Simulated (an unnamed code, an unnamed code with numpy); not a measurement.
# ZnCdS2: band edges against volume, part 4 of 4

How does the volume move the gap of ZnCdS2? The cell was relaxed beforehand at this level; its volume lies 2.5 % under that of the starting entry.

unnamed code; DFT PBEsol, scalar-relativistic, plane waves, PAW.

So far, gap on the ground-state mesh (eV): step 2 (tight relaxation) 1.38; step 5 (effective masses, V/V0 1.06) 1.21; step 8 (curvature at the band edges, V/V0 1.03) 1.29; step 11 (effective masses, V/V0 0.97) 1.46; step 14 (curvature at the band edges, V/V0 0.94) 1.55.

## 17. Curvature at the band edges, V/V0 0.9

File input.yaml:

```yaml
crystal:
  lattice:
    - [3.7764646424, 0.0, 0.0]
    - [0.0, 3.7764646424, 0.0]
    - [0.0, 0.0, 5.5041780419]
  atoms:
    - { symbol: Zn, position: [0.0, 0.0, 0.5] }
    - { symbol: Cd, position: [0.5, 0.5, 0.0] }
    - { symbol: S, position: [0.5, 0.0, 0.2763528291] }
    - { symbol: S, position: [0.0, 0.5, 0.7236471709] }
kpoints:
  mp_grid: { grid: [8, 8, 6] }
hamiltonian:
  xc: pbesol
scf:
  occupations: { method: gaussian, width: 0.01 }
  n_extra_bands: 10
output:
  eigenvalues: true
  eigenstates:
    kpoints:
      - [0.0, 0.0, 0.0]
      - [0.004808344, 0.0, 0.0]
      - [0.0, 0.004808344, 0.0]
      - [0.0, 0.0, 0.007008137]
      - [0.003400013, 0.003400013, 0.0]
      - [0.003400013, -0.003400013, 0.0]
      - [0.003400013, 0.0, 0.004955501]
      - [0.003400013, 0.0, -0.004955501]
      [... 98 more points cut here ...]
checkpoint:
  read: start.run
  write: ck
  compress: false
  write_wavefunctions: false
  write_every: 100000
```

The run is started by

```sh
$ dft run input.yaml --threads 4 --pin off --max-ram 8192MiB --backend cpu --events-out ev --progress --plain --runs-dir out
```

Numbers of over 12 decimals in the logs are rounded to 6 here.

What it wrote:

```text
[...]
Crystal: 4 atoms, lattice volume = 78.499 Å³
Basis set: ecut = 420 eV, 1507 PW (Γ)
Bands: 32, of which v1, the nominal top of the filled ones, is band 22 counted from 1 (21 counted from 0)
Symmetry: 8 space group operations
[...]
k-points: 60 of 384 (time reversal used)
[...]
--- Band table (eV; the first three rows and the last of 60) ---
  k-point 0: bands = [... 18 lower, 5.6419, 7.9636, 8.2225, 8.2225, 9.8824, 11.4535, 12.3524, 14.4656, ... 6 higher]
  k-point 1: bands = [... 18 lower, 5.7767, 7.4055, 8.0123, 8.0123, 10.4998, 11.5368, 12.4295, 14.1618, ... 6 higher]
  k-point 2: bands = [... 18 lower, 6.1370, 6.4319, 7.5153, 7.5153, 11.5646, 11.7896, 12.5460, 13.5397, ... 6 higher]
  k-point 59: bands = [... 18 lower, 5.0427, 5.0427, 5.0602, 5.3071, 13.4858, 13.4858, 14.0855, 14.3641, ... 6 higher]
[key lines of the parts left out:]
SCF converged after 3 iterations
Free energy (F): -13237.371720 eV
Fermi energy:    9.052487 eV
```

Elapsed: 7 s, on 4 threads of Arm Neoverse V2, shared host; peak memory 0.43 GiB; 27 s of CPU time.

At V/V0 = 0.9 the gap is 1.66 eV, from Γ to Γ, against 1.55 eV (Γ to Γ) at 0.94.

## 18. Another volume, V/V0 0.85

The next volume of the series.

The cell differs from the one that the last finished run ended in (a 3.776 → 3.720 Å, b 3.776 → 3.720 Å, c 5.504 → 5.356 Å).

File input.yaml:

```yaml
crystal:
  lattice:
    - [3.7204006813, 0.0, 0.0]
    - [0.0, 3.7204006813, 0.0]
    - [0.0, 0.0, 5.3562434116]
  atoms:
    - { symbol: Zn, position: [0.0, 0.0, 0.5] }
    - { symbol: Cd, position: [0.5, 0.5, 0.0] }
    - { symbol: S, position: [0.5, 0.0, 0.2753819879] }
    - { symbol: S, position: [0.0, 0.5, 0.7246180121] }
kpoints:
  mp_grid: { grid: [8, 8, 6] }
hamiltonian:
  xc: pbesol
scf:
  occupations: { method: gaussian, width: 0.02 }
output:
  forces: true
  stress: true
  eigenvalues: true
relax:
  adjacent_minimum: "off"
  f_tol: 0.001
  max_steps: 60
  cell: { stress_tol: 0.02, fix: [volume] }
```

What it wrote:

```text
[...]
Crystal: 4 atoms, lattice volume = 74.138 Å³
Basis set: ecut = 420 eV, 1449 PW (Γ), exchange–correlation on 50×50×72 points (8 copies of the dense FFT grid, shifted against one another)
Bands: 27, of which v1, the nominal top of the filled ones, is band 22 counted from 1 (21 counted from 0)
Symmetry: 8 space group operations
[...]
k-points: 60 of 384 (time reversal used)
[...]
--- Relaxed structure (5 steps of the walk, 5 accepted, 1 SCFs on fresh bases) ---
[...]
cell:  # Å, volume = 74.1378 Å³
    - [3.685003, 0, -4.95978217458047e-18]
    - [0, 3.685003, 0]
    - [-7.14057513458067e-18, 0, 5.459641]
  atoms:
    - { symbol: Zn, position: [0, 0, 0.5] }
    - { symbol: Cd, position: [0.5, 0.5, 0] }
    - { symbol: S, position: [0.5, 0, 0.276638] }
    - { symbol: S, position: [0, 0.5, 0.723362] }
[key lines of the parts left out:]
SCF converged after 7 iterations
Free energy (F): -13237.030108 eV
Fermi energy:    10.075370 eV
P = ⅓ Tr σ = 16.1676 GPa (161.676 kbar)
```

Elapsed: 16 s, on 4 threads; peak memory 0.43 GiB.

The relaxation ends with a largest force component of 2.1e-4 eV/Å.

## 19. Bands over the whole zone, band mesh 12×12×8, V/V0 0.85

File input.yaml:

```yaml
crystal:
  lattice:
    - [3.6850028026, 0.0, 0.0]
    - [0.0, 3.6850028026, 0.0]
    - [0.0, 0.0, 5.4596410509]
  atoms:
    - { symbol: Zn, position: [0.0, 0.0, 0.5] }
    - { symbol: Cd, position: [0.5, 0.5, 0.0] }
    - { symbol: S, position: [0.5, 0.0, 0.2766376564] }
    - { symbol: S, position: [0.0, 0.5, 0.7233623436] }
kpoints:
  mp_grid: { grid: [8, 8, 6] }
  band_path:
    path:
      - [[0.0, 0.0, 0.0], [0.0, 0.5, 0.0], [0.5, 0.5, 0.0], [0.0, 0.0, 0.0], [0.0, 0.0, 0.5], [0.0, 0.5, 0.5], [0.5, 0.5, 0.5], [0.0, 0.0, 0.5]]
      - [[0.0, 0.5, 0.0], [0.0, 0.5, 0.5]]
      - [[0.5, 0.5, 0.0], [0.5, 0.5, 0.5]]
    npoints: 8
hamiltonian:
  xc: pbesol
scf:
  occupations: { method: gaussian, width: 0.01 }
  n_extra_bands: 10
output:
  eigenvalues: true
  boltztrap: { nscf_kmesh: [12, 12, 8] }
checkpoint:
  read: start.run
  write: ck
  compress: false
  write_wavefunctions: false
  write_every: 100000
```

What it wrote:

```text
[...]
Crystal: 4 atoms, lattice volume = 74.138 Å³
Basis set: ecut = 420 eV, 1451 PW (Γ)
Bands: 32, of which v1, the nominal top of the filled ones, is band 22 counted from 1 (21 counted from 0)
Symmetry: 8 space group operations
[...]
k-points: 60 of 384 (time reversal used)
[...]
--- Band table (eV; the first three rows and the last of 60) ---
  k-point 0: bands = [... 18 lower, 6.3892, 8.8359, 9.1780, 9.1780, 10.9726, 12.3342, 13.3435, 15.3192, ... 6 higher]
  k-point 1: bands = [... 18 lower, 6.5347, 8.2843, 8.9458, 8.9458, 11.5743, 12.4055, 13.4203, 15.0381, ... 6 higher]
  k-point 2: bands = [... 18 lower, 6.9234, 7.2794, 8.4017, 8.4017, 12.5930, 12.6725, 13.5223, 14.4862, ... 6 higher]
  k-point 59: bands = [... 18 lower, 5.6710, 5.6710, 5.7290, 5.9830, 14.3188, 14.3188, 15.1926, 15.3577, ... 6 higher]
[key lines of the parts left out:]
SCF converged after 3 iterations
Free energy (F): -13237.030180 eV
Fermi energy:    10.075323 eV
```

Elapsed: 9 s, on 4 threads; peak memory 0.46 GiB; 35 s of CPU time.

Electronic bands along the path, in eV, zero at the Fermi level of the run; v1 is the highest filled band, c1 the lowest empty one:

```
    point     v4     v3     v2     v1    c1    c2    c3    c4
        Γ  -3.69  -1.24  -0.90  -0.90  0.90  2.26  3.27  5.24
  halfway  -3.18  -3.12  -2.07  -1.13  2.53  2.97  4.71  5.29
        X  -4.39  -3.88  -2.31  -1.75  3.57  4.29  4.92  5.06
  halfway  -4.18  -3.79  -3.62  -3.01  2.85  3.22  3.90  4.48
        M  -4.00  -3.73  -3.73  -3.70  1.86  1.86  2.69  3.27
  halfway  -4.28  -3.53  -2.62  -2.37  2.84  3.64  4.36  5.63
        Γ  -3.69  -1.24  -0.90  -0.90  0.90  2.26  3.27  5.24
  halfway  -3.37  -2.27  -1.38  -1.38  2.03  2.42  3.41  4.69
        Z  -2.80  -2.80  -2.10  -2.10  2.71  3.32  3.42  4.00
  halfway  -2.57  -2.55  -2.37  -1.89  2.75  3.39  4.77  5.13
        R  -2.32  -2.27  -2.10  -1.68  2.10  2.23  5.04  5.89
  halfway  -4.03  -3.46  -2.80  -2.73  3.64  3.69  4.41  4.60
        A  -4.40  -4.40  -4.35  -4.09  4.24  4.24  5.12  5.28
  halfway  -4.06  -3.75  -2.43  -1.88  3.44  3.90  5.36  5.42
        Z  -2.80  -2.80  -2.10  -2.10  2.71  3.32  3.42  4.00
jump to X  -4.39  -3.88  -2.31  -1.75  3.57  4.29  4.92  5.06
  halfway  -3.16  -2.91  -2.31  -1.72  2.88  3.10  4.75  5.56
        R  -2.32  -2.27  -2.10  -1.68  2.10  2.23  5.04  5.89
jump to M  -4.00  -3.73  -3.73  -3.70  1.86  1.86  2.69  3.27
  halfway  -4.08  -4.08  -4.05  -4.03  2.76  2.76  3.60  3.97
        A  -4.40  -4.40  -4.35  -4.09  4.24  4.24  5.12  5.28
```

The path shows a direct gap of 1.79 eV (valence top at Γ, conduction bottom at Γ).

## 20. Effective masses, V/V0 0.85

input.yaml, the sections that differ from step 19:

```yaml
kpoints:
  mp_grid: { grid: [8, 8, 6] }
output:
  eigenvalues: true
  eigenstates:
    kpoints:
      - [0.0, 0.0, 0.0]
      - [0.004691891, 0.0, 0.0]
      - [0.0, 0.004691891, 0.0]
      - [0.0, 0.0, 0.006951431]
      - [0.003317668, 0.003317668, 0.0]
      - [0.003317668, -0.003317668, 0.0]
      - [0.003317668, 0.0, 0.004915404]
      - [0.003317668, 0.0, -0.004915404]
      [... 151 more points cut here ...]
# crystal, hamiltonian, scf, checkpoint: as in step 19
```

What it wrote:

```text
[...]
Crystal: 4 atoms, lattice volume = 74.138 Å³
Basis set: ecut = 420 eV, 1451 PW (Γ)
Bands: 32, of which v1, the nominal top of the filled ones, is band 22 counted from 1 (21 counted from 0)
Symmetry: 8 space group operations
[...]
k-points: 60 of 384 (time reversal used)
[...]
--- Band table (eV; the first three rows and the last of 60) ---
  k-point 0: bands = [... 18 lower, 6.3892, 8.8359, 9.1780, 9.1780, 10.9726, 12.3342, 13.3435, 15.3192, ... 6 higher]
  k-point 1: bands = [... 18 lower, 6.5347, 8.2843, 8.9458, 8.9458, 11.5743, 12.4055, 13.4203, 15.0381, ... 6 higher]
  k-point 2: bands = [... 18 lower, 6.9234, 7.2794, 8.4017, 8.4017, 12.5930, 12.6725, 13.5223, 14.4862, ... 6 higher]
  k-point 59: bands = [... 18 lower, 5.6710, 5.6710, 5.7290, 5.9830, 14.3188, 14.3188, 15.1926, 15.3577, ... 6 higher]
[key lines of the parts left out:]
SCF converged after 3 iterations
Free energy (F): -13237.030180 eV
Fermi energy:    10.075323 eV
```

Wall time 8.9 s (4 threads); peak memory 0.47 GiB; 35 s of CPU time.

Principal masses from central differences at 0.008 and 0.03 1/Å; none where several bands meet, where no mass tensor could be fitted or where the gap at the point is too small for a parabola. Band extrema:

```csv
band,point,k1,k2,k3,valleys in the zone,degeneracy,E - E_VBM (eV),direct gap there (eV),m1 (m_e),m2 (m_e),m3 (m_e),DOS mass of one valley (m_e),conductivity mass (m_e),non-parabolicity (1/eV)
conduction,Γ,0,0,0,1,1,1.794,1.794,0.163,0.163,0.183,0.169,0.169,-
conduction,M,-0.5,-0.5,0,1,2,2.759,5.566,-,-,-,-,-,-
valence,Γ,0,0,0,1,2,0,1.794,-,-,-,-,-,-
```

At V/V0 = 0.85 the gap is 1.79 eV, from Γ to Γ, against 1.66 eV (Γ to Γ) at 0.9.

## 21. The series

This step: DFT PBEsol, scalar-relativistic, plane waves, PAW (unnamed code with numpy post-processing).

Series, by row:

```
V/V0  pressure (GPa)  gap (eV)  VBM  CBM  electron conductivity mass (m_e)  hole conductivity mass (m_e)
1.06           -3.54     1.213    Γ    Γ                             0.128                         0.958
1.03           -1.92     1.294    Γ    Γ                             0.134                         0.918
0.97            2.26     1.461    Γ    Γ                             0.145                         0.795
0.94            4.93     1.546    Γ    Γ                             0.151                         0.759
 0.9            9.24      1.66    Γ    Γ                             0.159                         0.712
0.85           16.17     1.794    Γ    Γ                             0.169                         0.653
```

Table of gap by pressure:

```
pressure (GPa)  gap (eV)
         -3.54      1.21
         -1.92      1.29
          2.26      1.46
          4.93      1.55
          9.24      1.66
         16.17      1.79
```

## 22. Results

- V/V0, first and last: 1.06 and 0.85
- pressure (GPa), first and last: -3.54 and 16.17
- gap (eV), first and last: 1.213 and 1.794
- electron conductivity mass (m_e), first and last: 0.128 and 0.169
- hole conductivity mass (m_e), first and last: 0.958 and 0.653

What this shows: A parabola through the 4 points from -3.5 to 4.9 GPa with the conduction minimum at Γ gives a gap of 1.38 eV and a slope of 41 meV/GPa at zero pressure. The gap opens with pressure over the whole range. A real crystal may change phase within this range. Semilocal functionals usually give gaps that are too small, and light masses that are too light along with them. Spin–orbit coupling is left out, which can shift and split bands of the heavier elements.

[Launcher and loader lines and one remark on files are left out of these logs.]

[Logs are printed without paths, hosts, clocks, repeated set-up lines and the standing remarks that a program may print on its own settings, such as how far it seeks lower states.]

[Hosts, paths, dates, database ids (printed as entryN), source tags and the programs' standing remarks are cut or masked in the printed files.]
